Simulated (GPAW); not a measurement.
# How Be2C absorbs and reflects light, part 2 of 2

Aim: the dielectric function of Be2C, and the optical constants that follow from it. The cell comes from an older database entry, whose edges can differ from later determinations, mostly by under a per cent.

GPAW 26.7.0; DFT, LDA, plane-wave PAW (GPAW data sets), scalar-relativistic, RPA, optical limit.

So far. Step 2 (Ground state): There is a gap, 1.30 eV on this mesh (points off the mesh can give less), so no carriers' term is needed.

The database entry behind the starting cell differs from later determinations by our own check (0.1 to 0.3 % short, probably kX units), so it need not match the best structure at ambient conditions.

## Step 4: Dielectric function, RPA

Transitions between filled and empty bands, summed over the zone, give the optical response, so mesh, band count and broadening shape it.

The induced potential is part of this response.

This step: DFT, LDA, plane-wave PAW (GPAW data sets), scalar-relativistic, RPA, optical limit (GPAW 26.7.0).

Contents of df.py:

```python
from gpaw.response.df import DielectricFunction

df = DielectricFunction('full.gpw', frequencies={'type': 'nonlinear', 'domega0': 0.03, 'omega2': 8},
                        ecut=50,
                        eta=0.15,
                        nbands=17,
                        txt='df.txt')
for direction in ['x']:
    df.get_dielectric_function(xc='RPA', direction=direction, filename=f'df_{direction}.csv')
```

Started as:

```
OMP_NUM_THREADS=1 python df.py
```

The log of the run:

```text
Using integrator: PointIntegrator
NonLinearFrequencyDescriptor(from 0.000 to 49.845 eV, 465 points)
Nonperiodic BCs:  [False False False]
Using integrator: PointIntegrator
NonLinearFrequencyDescriptor(from 0.000 to 49.845 eV, 465 points)
Nonperiodic BCs:  [False False False]

Calculating chi0 body with:
    Ground state adapter containing:
    Number of spins: 1
    Number of kpoints: 4096
    Number of irreducible kpoints: 145
    Number of completely occupied states: 4
    Number of partially occupied states: 4

    Linear response parametrization:
    q_c: [0.0, 0.0, 0.0]
    Number of frequency points: 465
    Planewave cutoff: 50.0
    Number of bands: 17
    Number of planewaves: 15
    Broadening (eta): 0.15

Integrating chi0 body.

Symmetries of q_c:
    Direct symmetries (Uq -> q): 48
    Indirect symmetries (TUq -> q): 0
In total 48 allowed symmetries.

145 groups of equivalent kpoints. 96.4599609375% reduction.

Integral kind: spectral function

Calculating chi0 optical extensions with:
    Ground state adapter containing:
    Number of spins: 1
    Number of kpoints: 4096
    Number of irreducible kpoints: 145
    Number of completely occupied states: 4
    Number of partially occupied states: 4

    Linear response parametrization:
    Number of frequency points: 465
    Planewave cutoff: 50.0
    Number of bands: 17
    Number of planewaves: 15
    Broadening (eta): 0.15
Integrating chi0 head and wings.

Symmetries of q_c:
    Direct symmetries (Uq -> q): 48
    Indirect symmetries (TUq -> q): 0
In total 48 allowed symmetries.

145 groups of equivalent kpoints. 96.4599609375% reduction.

Integral kind: spectral function wings
```

The job ended after 4.3 s (1 thread of Arm Neoverse V1, shared host; peak memory 0.17 GiB).

Numbers from this step:

* electronic dielectric constant ε∞, mean over x, y and z (by symmetry where fewer were run): 6.684
* main peak of Im epsilon, first axis: 7.408 eV

Some rows of df_x.csv (energy; Re and Im without local fields; Re and Im with them):

```text
0.000000, 7.121393, -0.000000, 6.684289, -0.000000
0.555532, 7.157015, 0.019423, 6.715916, 0.017240
1.143969, 7.276199, 0.042030, 6.821637, 0.037254
1.768324, 7.509166, 0.071552, 7.027870, 0.063252
2.431988, 7.916185, 0.116510, 7.386891, 0.102526
3.138794, 8.641994, 0.205988, 8.023238, 0.179884
3.893091, 10.203337, 0.736908, 9.377549, 0.636080
4.699832, 11.298931, 2.519718, 10.311809, 2.137747
5.564682, 12.702859, 4.691558, 11.574127, 3.966113
6.494155, 17.250363, 10.111676, 15.306898, 8.069682
7.495775, 0.923575, 22.675901, 3.925687, 20.668359
8.578281, -4.099387, 9.207306, -3.208771, 9.171486
9.751884, -4.329735, 5.678897, -3.888344, 5.930204
11.028587, -3.699219, 4.397045, -3.232833, 4.740408
12.422601, -2.937847, 2.402695, -2.757928, 2.546364
13.950874, -2.147513, 1.735952, -2.058853, 1.911157
15.633783, -1.450633, 0.987153, -1.406334, 1.115068
17.496047, -0.873201, 0.625799, -0.843483, 0.708748
19.567954, -0.351103, 0.345293, -0.338827, 0.373210
```

Values under the direct gap are tails of Lorentzian lines. Im ε, E ∥ x against photon energy; read off at these points:

| photon energy (eV) | Im ε, E ∥ x |
| --- | --- |
| 0.00 | 0 |
| 0.50 | 0.0155 |
| 1.00 | 0.0321 |
| 1.50 | 0.0512 |
| 2.00 | 0.0751 |
| 2.50 | 0.108 |
| 3.00 | 0.159 |
| 3.50 | 0.268 |
| 4.00 | 0.813 |
| 4.50 | 1.91 |
| 5.00 | 2.97 |
| 5.50 | 3.62 |
| 6.00 | 5.36 |
| 6.50 | 8.19 |
| 7.00 | 15.8 |
| 7.38 | 21.0 |
| 7.50 | 20.6 |
| 8.00 | 17.3 |
| 8.50 | 9.41 |
| 9.00 | 9.24 |
| 9.50 | 7.37 |
| 10.00 | 5.58 |
| 10.50 | 4.82 |
| 11.00 | 4.79 |
| 11.50 | 3.61 |
| 12.00 | 3.51 |
| 12.50 | 2.56 |
| 13.00 | 1.84 |
| 13.50 | 2.14 |
| 14.00 | 1.85 |
| 14.50 | 1.19 |
| 15.00 | 1.07 |
| 15.50 | 1.25 |
| 16.00 | 0.922 |
| 16.50 | 0.709 |
| 17.00 | 0.656 |
| 17.50 | 0.706 |
| 18.00 | 0.539 |
| 18.50 | 0.444 |
| 19.00 | 0.457 |
| 19.50 | 0.379 |

Table of Re ε, E ∥ x by photon energy:

photon energy (eV), Re ε, E ∥ x and a bar from the least value:
```
      0.0        6.7 ##################
      0.5        6.7 ##################
      1.0        6.8 ##################
      1.5        6.9 ##################
      2.0        7.1 ##################
      2.5        7.4 ###################
      3.0        7.9 ###################
      3.5        8.5 ####################
      4.0        9.6 ######################
      4.5        9.9 ######################
      5.0       10.1 ######################
      5.5       11.7 #########################
      6.0       13.2 ###########################
      6.5       15.4 ##############################
      7.0       13.7 ############################
      7.5        3.8 #############
      8.0       -5.5 
      8.5       -3.4 ###
      9.0       -2.0 #####
      9.5       -4.9 #
     10.0       -3.4 ###
     10.5       -3.1 ###
     11.0       -3.2 ###
     11.5       -2.9 ####
     12.0       -3.1 ####
     12.5       -2.7 ####
     13.0       -2.3 #####
     13.5       -1.9 #####
     14.0       -2.1 #####
     14.5       -1.8 #####
     15.0       -1.3 ######
     15.5       -1.4 ######
     16.0       -1.3 ######
     16.5       -1.1 ######
     17.0       -0.8 #######
     17.5       -0.8 #######
     18.0       -0.7 #######
     18.5       -0.5 #######
     19.0       -0.5 #######
     19.5       -0.3 #######
```

The reflectivity at normal incidence, E ∥ x has structure finer than the step of the table below, so its rows give means over 0.5 eV, whole bins alone (the curve runs from 0 to 19.9 eV). Peaks (eV: height): 8.09: 59.5, 9.48: 55.7, 12.75: 57.5, 14.40: 58.1, 16.34: 56.3, 18.16: 52.6, 19.09: 48.2.

The reflectivity at normal incidence, E ∥ x by photon energy; means over each step:

| photon energy (eV) | reflectivity at normal incidence, E ∥ x (%) |
| --- | --- |
| 0.5 | 19.6 |
| 1.0 | 19.8 |
| 1.5 | 20.2 |
| 2.0 | 20.7 |
| 2.5 | 21.5 |
| 3.0 | 22.5 |
| 3.5 | 24.1 |
| 4.0 | 26.4 |
| 4.5 | 27.6 |
| 5.0 | 28.6 |
| 5.5 | 30.8 |
| 6.0 | 34.3 |
| 6.5 | 39.0 |
| 7.0 | 45.2 |
| 7.5 | 51.1 |
| 8.0 | 57.0 |
| 8.5 | 50.8 |
| 9.0 | 47.1 |
| 9.5 | 54.1 |
| 10.0 | 50.2 |
| 10.5 | 49.0 |
| 11.0 | 49.7 |
| 11.5 | 50.2 |
| 12.0 | 52.1 |
| 12.5 | 55.3 |
| 13.0 | 54.2 |
| 13.5 | 47.9 |
| 14.0 | 53.2 |
| 14.5 | 57.0 |
| 15.0 | 50.6 |
| 15.5 | 48.8 |
| 16.0 | 54.0 |
| 16.5 | 55.3 |
| 17.0 | 48.6 |
| 17.5 | 48.2 |
| 18.0 | 51.6 |
| 18.5 | 47.8 |
| 19.0 | 46.0 |
| 19.5 | 45.3 |

Values under the direct gap are tails of Lorentzian lines. The loss function −Im 1/ε at q → 0, E ∥ x by energy loss; read off at these points:

energy loss (eV), loss function −Im 1/ε at q → 0, E ∥ x and a bar:
```
      0.0       0.00 
      0.5       0.00 
      1.0       0.00 
      1.5       0.00 
      2.0       0.00 
      2.5       0.00 
      3.0       0.00 
      3.5       0.00 
      4.0       0.01 
      4.5       0.02 
      5.0       0.03 #
      5.5       0.02 #
      6.0       0.03 #
      6.5       0.03 #
      7.0       0.04 #
      7.5       0.05 #
      8.0       0.05 #
      8.5       0.09 ##
      9.0       0.10 ##
      9.5       0.09 ##
     10.0       0.13 ###
     10.5       0.15 ###
     11.0       0.15 ###
     11.5       0.17 ####
     12.0       0.16 ###
     12.5       0.18 ####
     13.0       0.22 #####
     13.5       0.27 ######
     14.0       0.24 #####
     14.5       0.26 #####
     15.0       0.37 ########
     15.5       0.35 #######
     16.0       0.37 ########
     16.5       0.44 #########
     17.0       0.65 ##############
     17.5       0.58 ############
     18.0       0.67 ##############
     18.5       0.99 #####################
     19.0       1.02 #####################
     19.5       1.43 ##############################
```

Values under the direct gap are tails of Lorentzian lines. The Im ε, E ∥ x by photon energy; read off at these points:

| photon energy (eV) | without local fields | with local fields |
| --- | --- | --- |
| 0.00 | 0 | 0 |
| 0.50 | 0.0174 | 0.0155 |
| 1.00 | 0.0362 | 0.0321 |
| 1.50 | 0.0579 | 0.0512 |
| 2.00 | 0.0851 | 0.0751 |
| 2.50 | 0.123 | 0.108 |
| 3.00 | 0.182 | 0.159 |
| 3.50 | 0.309 | 0.268 |
| 4.00 | 0.944 | 0.813 |
| 4.50 | 2.22 | 1.91 |
| 5.00 | 3.53 | 2.97 |
| 5.50 | 4.27 | 3.62 |
| 6.00 | 6.42 | 5.36 |
| 6.50 | 10.3 | 8.19 |
| 7.00 | 19.5 | 15.8 |
| 7.38 | 23.8 | 21.0 |
| 7.50 | 22.6 | 20.6 |
| 8.00 | 16.7 | 17.3 |
| 8.50 | 9.35 | 9.41 |
| 9.00 | 9.02 | 9.24 |
| 9.50 | 7.02 | 7.37 |
| 10.00 | 5.26 | 5.58 |
| 10.50 | 4.76 | 4.82 |
| 11.00 | 4.48 | 4.79 |
| 11.50 | 3.41 | 3.61 |
| 12.00 | 3.29 | 3.51 |
| 12.50 | 2.39 | 2.56 |
| 13.00 | 1.73 | 1.84 |
| 13.50 | 1.98 | 2.14 |
| 14.00 | 1.68 | 1.85 |
| 14.50 | 1.09 | 1.19 |
| 15.00 | 0.988 | 1.07 |
| 15.50 | 1.12 | 1.25 |
| 16.00 | 0.819 | 0.922 |
| 16.50 | 0.649 | 0.709 |
| 17.00 | 0.621 | 0.656 |
| 17.50 | 0.624 | 0.706 |
| 18.00 | 0.485 | 0.539 |
| 18.50 | 0.417 | 0.444 |
| 19.00 | 0.408 | 0.457 |
| 19.50 | 0.351 | 0.379 |

At chosen wavelengths:

| wavelength (nm) | n | k | R (%) | 1/α |
| --- | --- | --- | --- | --- |
| 1064 | 2.61 | 0.007 | 19.9 | 12 µm |
| 633 | 2.67 | 0.014 | 20.7 | 3.7 µm |
| 450 | 2.76 | 0.024 | 22.0 | 1.5 µm |
| 365 | 2.89 | 0.041 | 23.7 | 715 nm |
| 308 | 3.11 | 0.136 | 26.4 | 180 nm |
| 248 | 3.22 | 0.461 | 28.5 | 43 nm |
| 193 | 3.91 | 0.925 | 37.4 | 17 nm |

Below the direct gap, k and the depth come from the tails of the Lorentzian lines, not from transitions.

Rows near the edge hang on the gap, which this functional as a rule makes too small, and phonon-assisted absorption is left out.

## Step 5: What came out

```
electronic dielectric constant ε∞, mean over x, y and z (by symmetry where fewer were run) (RPA) : 6.68
main peak of Im epsilon, first axis                                                              : 7.41 eV
```

In words: At this level (LDA, RPA) Be2C has ε∞ = 6.68 and n = 2.60 at 1550 nm, and Im ε peaks at 7.4 eV. On the mesh the gap is 1.16 eV and the least direct gap 3.97 eV, so on this mesh the band edges lie at different points. Local fields change the static value along x from 7.12 to 6.68 (-6 %). Distinct maxima of Im ε, read by a parabola through the highest points, lie at 7.41 eV (21) and 9.19 eV (9.8). Excitons and phonon-assisted transitions are missing; LDA gaps are as a rule too small, which pulls the onset down and ε∞ up. The sum runs over mesh points, so small or evenly spaced maxima can still be ripples of the mesh.

[Machine, clock and banner lines and Python warnings are left out of the logs.]

[Logs are printed without paths, hosts, clocks, repeated set-up lines and the standing remarks that a program may print on its own settings, such as how far it seeks lower states.]

[Hosts, paths, dates, database ids (printed as entryN), source tags and the programs' standing remarks are cut or masked in the printed files.]
